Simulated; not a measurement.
# Defect states of In vacancy (charge -3) in InP, part 2 of 2

Wanted: localised states, quasiparticle levels and excitons of In vacancy (charge -3) in InP.

LDA, HSE06 and G0W0 in a supercell, plane waves, PAW. Known limits of the many-body steps: not at the basis limit; mesh may overstate the screening; charged cell, levels uncorrected; no spin-orbit coupling; coarse k mesh.

So far. Step 3 (The perfect supercell: G0W0): The gap on the mesh goes from 0.48 eV to 1.05 eV, a correction of +0.57 eV. Between the two edge states, bare exchange in place of the xc potential would open the gap by 5.55 eV, and correlation takes back 4.97 eV. Step 4 (The perfect supercell: HSE06): The gap stands +1.02 eV against LDA.

The database entry behind the starting cell differs from later determinations by our own check (0.1 to 0.3 % short, probably kX units), so it need not match the best structure at ambient conditions.

### Step 7. The defect cell: G0W0, 2×2×2 mesh, 958 empty bands, screening to 90 eV, PAW set soft_1 files

This step: G0W0 on LDA, plane waves, PAW; PAW set soft_1.

Contents of input.yaml:

```yaml
crystal:
  lattice:
    - [-5.861, 5.861, -5.861]
    - [5.861, 5.861, 5.861]
    - [5.861, -5.861, -5.861]
  atoms:
    - { symbol: In, position: [0.2370123268, 0.4891106213, 0.2370123268] }
    - { symbol: In, position: [0.5, 0.0, 0.5] }
    - { symbol: In, position: [0.7479017055, 0.5108893787, 0.7479017055] }
    - { symbol: In, position: [0.7629876732, 0.2520982945, 0.0] }
    - { symbol: In, position: [0.0, 0.7629876732, 0.2520982945] }
    - { symbol: In, position: [0.2370123268, 0.2370123268, 0.4891106213] }
    - { symbol: In, position: [0.5108893787, 0.7479017055, 0.7479017055] }
    - { symbol: In, position: [0.5, 0.5, 0.0] }
    - { symbol: In, position: [0.7629876732, 0.0, 0.2520982945] }
    - { symbol: In, position: [0.0, 0.5, 0.5] }
    - { symbol: In, position: [0.2520982945, 0.0, 0.7629876732] }
    - { symbol: In, position: [0.2520982945, 0.7629876732, 0.0] }
    - { symbol: In, position: [0.4891106213, 0.2370123268, 0.2370123268] }
    - { symbol: In, position: [0.7479017055, 0.7479017055, 0.5108893787] }
    - { symbol: In, position: [0.0, 0.2520982945, 0.7629876732] }
    - { symbol: P, position: [0.0, 0.2231806325, 0.0] }
    - { symbol: P, position: [0.2483760294, 0.7495748945, 0.2483760294] }
    - { symbol: P, position: [0.4988011348, 0.2504251055, 0.4988011348] }
    - { symbol: P, position: [0.7768193675, 0.7768193675, 0.7768193675] }
    - { symbol: P, position: [0.7516239706, 0.5011988652, 0.0] }
    - { symbol: P, position: [0.0, 0.0, 0.2231806325] }
    - { symbol: P, position: [0.2504251055, 0.4988011348, 0.4988011348] }
    - { symbol: P, position: [0.5011988652, 0.0, 0.7516239706] }
    - { symbol: P, position: [0.5011988652, 0.7516239706, 0.0] }
    - { symbol: P, position: [0.7495748945, 0.2483760294, 0.2483760294] }
    - { symbol: P, position: [0.0, 0.7516239706, 0.5011988652] }
    - { symbol: P, position: [0.2483760294, 0.2483760294, 0.7495748945] }
    - { symbol: P, position: [0.2231806325, 0.0, 0.0] }
    - { symbol: P, position: [0.4988011348, 0.4988011348, 0.2504251055] }
    - { symbol: P, position: [0.7516239706, 0.0, 0.5011988652] }
    - { symbol: P, position: [0.0, 0.5011988652, 0.7516239706] }
total_charge: -3
kpoints:
  mp_grid: { grid: [2, 2, 2] }
hamiltonian:
  xc: lda
  pseudopotentials: { kind: paw, paw: { folder: soft_1 }, xc_functional: pbe }
scf:
  occupations: { method: fixed }
gw:
  n_empty_bands: 958
  ecut_chi: 90.0
  qp_bands: [v5, c5]
  screening: { model: contour_deformation }
```

Launch:

```sh
$ dft run input.yaml --threads 4 --pin off --max-ram 17510MiB --backend cpu --events-out ev --progress --plain --runs-dir out
```

Numbers of over 12 decimals in the logs are rounded to 6 here.

The program printed:

```text
[...]
Crystal: 31 atoms, lattice volume = 805.332 Å³
Basis set: ecut = 420 eV, 15683 PW (Γ)
Bands: 170, of which v1, the nominal top of the filled ones, is band 139 counted from 1 (138 counted from 0)
Symmetry: 24 space group operations
[...]
k-points: 3 of 8
[...]
SCF iter   1: F=—  HF=-93463.603445 eV  |F-HF|=—  |Δ(HF+E_count)|=         —  Δρ=3.74e-2  dr2=1.98e1  ethr=3.10e-3  ⟨swp⟩=6.7  Hψ=1933  notcnv=0  defer=81
[...]
SCF iter   9: F=-93457.076206 eV  HF=-93457.076206 eV  |F-HF|=2.59e-9  |Δ(HF+E_count)|=   7.35e-8  Δρ=1.11e-6  dr2=1.31e-8  ethr=3.60e-11  ⟨swp⟩=17.3  Hψ=3084  notcnv=0
SCF 1 converged in 9 iterations: F = -93457.076206 eV  dr2 = 1.31e-8
[...]
G₀W₀ screening: q 1/3
[... further progress lines ...]
[...]
SCF converged after 9 iterations
Free energy (F): -93457.076206 eV
[...]
Internal energy: -93457.076206 eV  (E = F + TS)
E sigma→0 (E₀):  -93457.076206 eV
Fermi energy:    6.586698 eV
[...]
--- Band table (eV) ---
  k-point 0: bands = [... 135 lower, 5.8181, 6.5867, 6.5867, 6.5867, 6.9801, 7.9280, 7.9280, 7.9280, ... 27 higher]
  k-point 1: bands = [... 135 lower, 5.7633, 5.9064, 6.1195, 6.5079, 8.4265, 8.4839, 8.5228, 8.5325, ... 27 higher]
  k-point 2: bands = [... 135 lower, 5.4920, 6.0038, 6.0038, 6.0038, 7.6294, 7.6294, 7.6294, 7.8890, ... 27 higher]
[...]
0   135      5.8181   -15.7392     1.6502   -14.0389  0.7004     5.7679     5.7680  root
     0   136      5.8181   -15.7392     1.6502   -14.0389  0.7004     5.7679     5.7680  root
     0   137      6.5867   -16.0452     1.3441   -14.6899  0.7056     6.5755     6.5755  root
     0   138      6.5867   -16.0452     1.3441   -14.6899  0.7056     6.5755     6.5755  root
     0   139      6.5867   -16.0452     1.3441   -14.6899  0.7056     6.5755     6.5755  root
     0   140      6.9801   -10.1444    -3.4832   -14.1346  0.7300     7.5176     7.4870  root
     0   141      7.9280    -6.7609    -3.5900   -10.6313  0.7418     8.2155     8.2083  root
     0   142      7.9280    -6.7609    -3.5900   -10.6313  0.7418     8.2155     8.2083  root
     0   143      7.9280    -6.7609    -3.5900   -10.6313  0.7418     8.2155     8.2083  root
     0   144      8.3140    -7.9783    -3.8059   -12.2083  0.7325     8.7575     8.7382  root
     1   135      5.2668   -15.2938     1.7232   -13.5174  0.6978     5.2134     5.2137  root
     1   136      5.7633   -14.8477     1.5698   -13.2277  0.6928     5.7130     5.7131  root
     1   137      5.9064   -15.2105     1.6752   -13.4719  0.6910     5.8428     5.8431  root
     1   138      6.1195   -16.3697     1.4455   -14.9182  0.7107     6.1135     6.1135  root
[...]
2   140      7.6294    -9.1282    -3.6600   -13.2850  0.7340     8.1555     8.1262  root
     2   141      7.6294    -9.1282    -3.6600   -13.2850  0.7340     8.1555     8.1262  root
     2   142      7.6294    -9.1282    -3.6600   -13.2850  0.7340     8.1555     8.1262  root
     2   143      7.8890    -8.9785    -3.6972   -13.1597  0.7315     8.4005     8.3731  root
     2   144      8.5630    -7.0166    -3.8024   -11.2225  0.7387     8.9843     8.9664  root
```

The job ended after 18 min (4 threads of Arm Neoverse V2, shared host; peak memory 10 GiB; 72 min of CPU time).

Numbers from this step:

| Property | Result |
| --- | --- |
| bands summed | 1097 |
| RPA ε∞ on this mesh (eigenvalues) | 70.40, 70.40, 70.40 |
| plane waves in the screening matrix | 1553 |
| q-points in the mesh | 8 |
| G0W0, highest filled to lowest empty level | 0.9115 eV |
| k of the highest filled level | 0, 0, 0 |
| k of the lowest empty level | 0, 0, 0 |
| the same at the start | 0.3934 eV |
| Z of the highest filled level | 0.7056 |
| Z of the lowest empty level | 0.7300 |
| least direct G0W0 gap on the computed points | 0.9115 eV |

The gap on the mesh goes from 0.39 eV to 0.91 eV, a correction of +0.52 eV. Between the two edge states, bare exchange in place of the xc potential would open the gap by 5.35 eV, and correlation takes back 4.83 eV.

### Step 8. The defect cell: HSE06

This step: DFT, HSE06, plane waves, PAW; PAW set soft_1.

input.yaml: that of step 7 with these lines changed.

```diff
@@ -41,10 +41,8 @@
 hamiltonian:
-  xc: lda
-  pseudopotentials: { kind: paw, paw: { folder: soft_1 }, xc_functional: pbe }
+  xc: hse06
+  pseudopotentials: { kind: paw, paw: { folder: soft_1 } }
 scf:
   occupations: { method: fixed }
-gw:
-  n_empty_bands: 958
-  ecut_chi: 90.0
-  qp_bands: [v5, c5]
-  screening: { model: contour_deformation }
+  n_extra_bands: 7
+output:
+  eigenvalues: true
```

The program printed:

```text
[...]
Crystal: 31 atoms, lattice volume = 805.332 Å³
Basis set: ecut = 420 eV, 15683 PW (Γ)
Bands: 146, of which v1, the nominal top of the filled ones, is band 139 counted from 1 (138 counted from 0)
Symmetry: 24 space group operations
[...]
k-points: 3 of 8
[...]
SCF iter   1: F=—  HF=-96048.092330 eV  |F-HF|=—  |Δ(HF+E_count)|=         —  Δρ=3.70e-2  dr2=2.06e1  ethr=1.00e-1  ⟨swp⟩=4.3  Hψ=1363  notcnv=0
[...]
SCF iter  10: F=-96043.416644 eV  HF=-96043.416648 eV  |F-HF|=4.21e-6  |Δ(HF+E_count)|=   1.24e-5  Δρ=1.92e-5  dr2=5.36e-6  ethr=3.11e-8  ⟨swp⟩=5.0  Hψ=1381  notcnv=0
SCF 1 stopped early in 10 iterations: F = -96043.416644 eV  dr2 = 5.36e-6
[...]
Frozen-core exchange: fock
SCF iter   1: F=—  HF=-96111.374234 eV  |F-HF|=—  |Δ(HF+E_count)|=         —  Δρ=4.59e-3  dr2=1.27e-1  ethr=1.93e-8  ⟨swp⟩=12.7  Hψ=3675  notcnv=0
[...]
SCF iter   6: F=-96111.446827 eV  HF=-96111.446834 eV  |F-HF|=7.61e-6  |Δ(HF+E_count)|=   1.25e-4  Δρ=2.51e-5  dr2=3.68e-5  ethr=1.93e-8  ⟨swp⟩=5.0  Hψ=1375  notcnv=0
SCF 2 stopped early in 6 iterations: F = -96111.446827 eV  dr2 = 3.68e-5
[...]
hybrid outer 1: dexx = +1.336e-1 eV, tail = 1.85e-4 eV
[...]
Frozen-core exchange: fock
SCF iter   1: F=—  HF=-96111.444234 eV  |F-HF|=—  |Δ(HF+E_count)|=         —  Δρ=2.93e-5  dr2=9.18e-6  ethr=3.33e-7  ⟨swp⟩=4.3  Hψ=995  notcnv=0
[...]
SCF iter   4: F=-96111.444243 eV  HF=-96111.444243 eV  |F-HF|=3.26e-8  |Δ(HF+E_count)|=   1.93e-7  Δρ=1.98e-6  dr2=7.56e-8  ethr=1.33e-11  ⟨swp⟩=4.3  Hψ=2403  notcnv=0
SCF 3 converged in 4 iterations: F = -96111.444243 eV  dr2 = 7.56e-8
[...]
Free energy (F): -96111.444243 eV
Frozen-core exchange: fock
[...]
Internal energy: -96111.444243 eV  (E = F + TS)
E sigma→0 (E₀):  -96111.444243 eV
Fermi energy:    6.452590 eV
[...]
--- Band table (eV) ---
  k-point 0: bands = [... 135 lower, 5.6091, 6.4526, 6.4526, 6.4526, 7.7681, 8.4915, 8.4915, 8.4915, ... 3 higher]
  k-point 1: bands = [... 135 lower, 5.6283, 5.7453, 5.9258, 6.3739, 9.1065, 9.1373, 9.2671, 9.2759, ... 3 higher]
  k-point 2: bands = [... 135 lower, 5.2625, 5.8394, 5.8394, 5.8394, 8.3795, 8.3795, 8.3795, 8.6188, ... 3 higher]
```

Run time: 2.6 min. Hardware: 4 threads; peak memory 8.4 GiB.

Numbers from this step:

```
highest filled to lowest empty level : 1.316 eV
highest filled level at              : k = Γ
lowest empty level at                : k = Γ
least direct gap                     : 1.316 eV
exact-exchange fraction              : 0.25
```

The gap stands +0.92 eV against LDA.

### Step 9. Levels and corrections

Bands near the gap of the defect cell: share of density within 3 Å of the centre, width over the mesh, and mean G0W0 correction less that of v1. Within a degenerate set only the sum of the shares has meaning.

| band | share near centre | LDA width (eV) | mean correction (eV) | Z |
| --- | --- | --- | --- | --- |
| v5 | 0.22 | 0.55 | −0.02 | 0.70 |
| v4 | 0.34 | 0.33 | −0.02 | 0.70 |
| v3 | 0.42 | 0.68 | −0.01 | 0.70 |
| v2 | 0.17 | 0.58 | +0.004 | 0.70 |
| v1 | 0.35 | 0.58 | +0.00 | 0.70 |
| c1 | 0.17 | 1.45 | +0.51 | 0.73 |
| c2 | 0.08 | 0.85 | +0.44 | 0.73 |
| c3 | 0.12 | 0.89 | +0.43 | 0.73 |
| c4 | 0.14 | 0.64 | +0.44 | 0.73 |
| c5 | 0.09 | 0.25 | +0.47 | 0.73 |

| level | gap, perfect (eV) | highest filled to lowest empty, defect cell (eV) |
| --- | --- | --- |
| LDA | 0.48 | 0.39 |
| HSE06 | 1.50 | 1.32 |
| G0W0 | 1.05 | 0.91 |

### Step 10. What came out

- LDA, defect cell: 0.39 eV
- HSE06, defect cell: 1.32 eV
- G0W0, defect cell: 0.91 eV
- G0W0, perfect cell: 1.05 eV
- supercell: 31 atoms, 2×2×2 mesh
- known limits: not at the basis limit; mesh may overstate the screening; charged cell, levels uncorrected; no spin-orbit coupling; coarse k mesh

In words: No band shown gathers strongly near the centre, so the defect puts no clear level into the gap. G0W0 opens the host gap by +0.57 eV and the separation of highest filled and lowest empty level in the defect cell by +0.52 eV. Levels are vertical, at one geometry; charge transition levels would need relaxation in each state. The 2×2×2 mesh is coarse for this cell (its supercell is 20 Å along the shortest edge). The RPA ε∞ on it, from the LDA start, is 70.40; such meshes misread the long-range screening, most where the gap is narrow. The RPA ε∞ on this mesh reaches over 25; with a narrow direct gap a coarse mesh can overstate it, and the correction is then too small. The cell is charged and its levels carry no finite-size correction. The many-body steps are scalar-relativistic: spin-orbit coupling is not in them.

[Paths, hosts, dates, memory and timing lines, banners, echoed tables and standing remarks are left out of the program output.]

[Logs are printed without paths, hosts, clocks, repeated set-up lines and the standing remarks that a program may print on its own settings, such as how far it seeks lower states.]

[Runs of the session that timed out or met a known fault of the program may be left out.]

[Cells called generated may have been cut or substituted from an entry of the Crystallography Open Database or the Materials Project.]

[Hosts, paths, dates, database ids (printed as entryN), source tags and the programs' standing remarks are cut or masked in the printed files.]
